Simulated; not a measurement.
# Direct or indirect: NaH (Fm-3m)

```
CELL_PARAMETERS angstrom
0.00000 2.44000 2.44000
2.44000 0.00000 2.44000
2.44000 2.44000 0.00000
ATOMIC_POSITIONS crystal
Na 0.00000 0.00000 0.00000
H 0.50000 0.50000 0.50000
```

Method: PBE, independent particles, without spin-orbit coupling, line width 0.15 eV (Gaussian). The band structure gives a fundamental gap of 3.71 eV. The spectrum of vertical transitions near the edge:

```csv
E (eV),"Im ε, E ∥ xyz"
3.24,0.00
3.36,0.00
3.48,0.00
3.60,0.00
3.72,0.00
3.84,0.00
3.96,0.00
4.08,0.00
4.20,0.00
4.32,0.03
4.44,0.33
4.56,1.59
4.68,3.85
4.80,6.28
4.92,8.21
5.04,9.58
5.16,10.88
5.28,12.17
5.40,12.25
5.52,10.68
5.64,8.75
5.76,6.94
```

Question: Is the gap direct or indirect, and about where do vertical transitions set in?

Answer: Indirect, by the band path, whose least direct gap is 4.56 eV. The curves fit this: they stay near zero above 3.71 eV and rise only from about 4.6 eV, though a forbidden direct transition would look alike. Lines are broadened by 0.15 eV, which spreads the edge, and phonons, which would give weak absorption from the fundamental gap up, are left out.

Wall times of the underlying runs (PBE, NaH, 2 atoms, k-mesh 8×8×8, cutoff 420 eV), all on 4 threads of Arm Neoverse V1, shared host:

| run | dense mesh | wall time |
| --- | --- | --- |
| SCF and bands | – | 0.41 s |
| SCF and optical response | 12×12×12 | 2.3 s |

[Logs are printed without paths, hosts, clocks, repeated set-up lines and the standing remarks that a program may print on its own settings, such as how far it seeks lower states.]
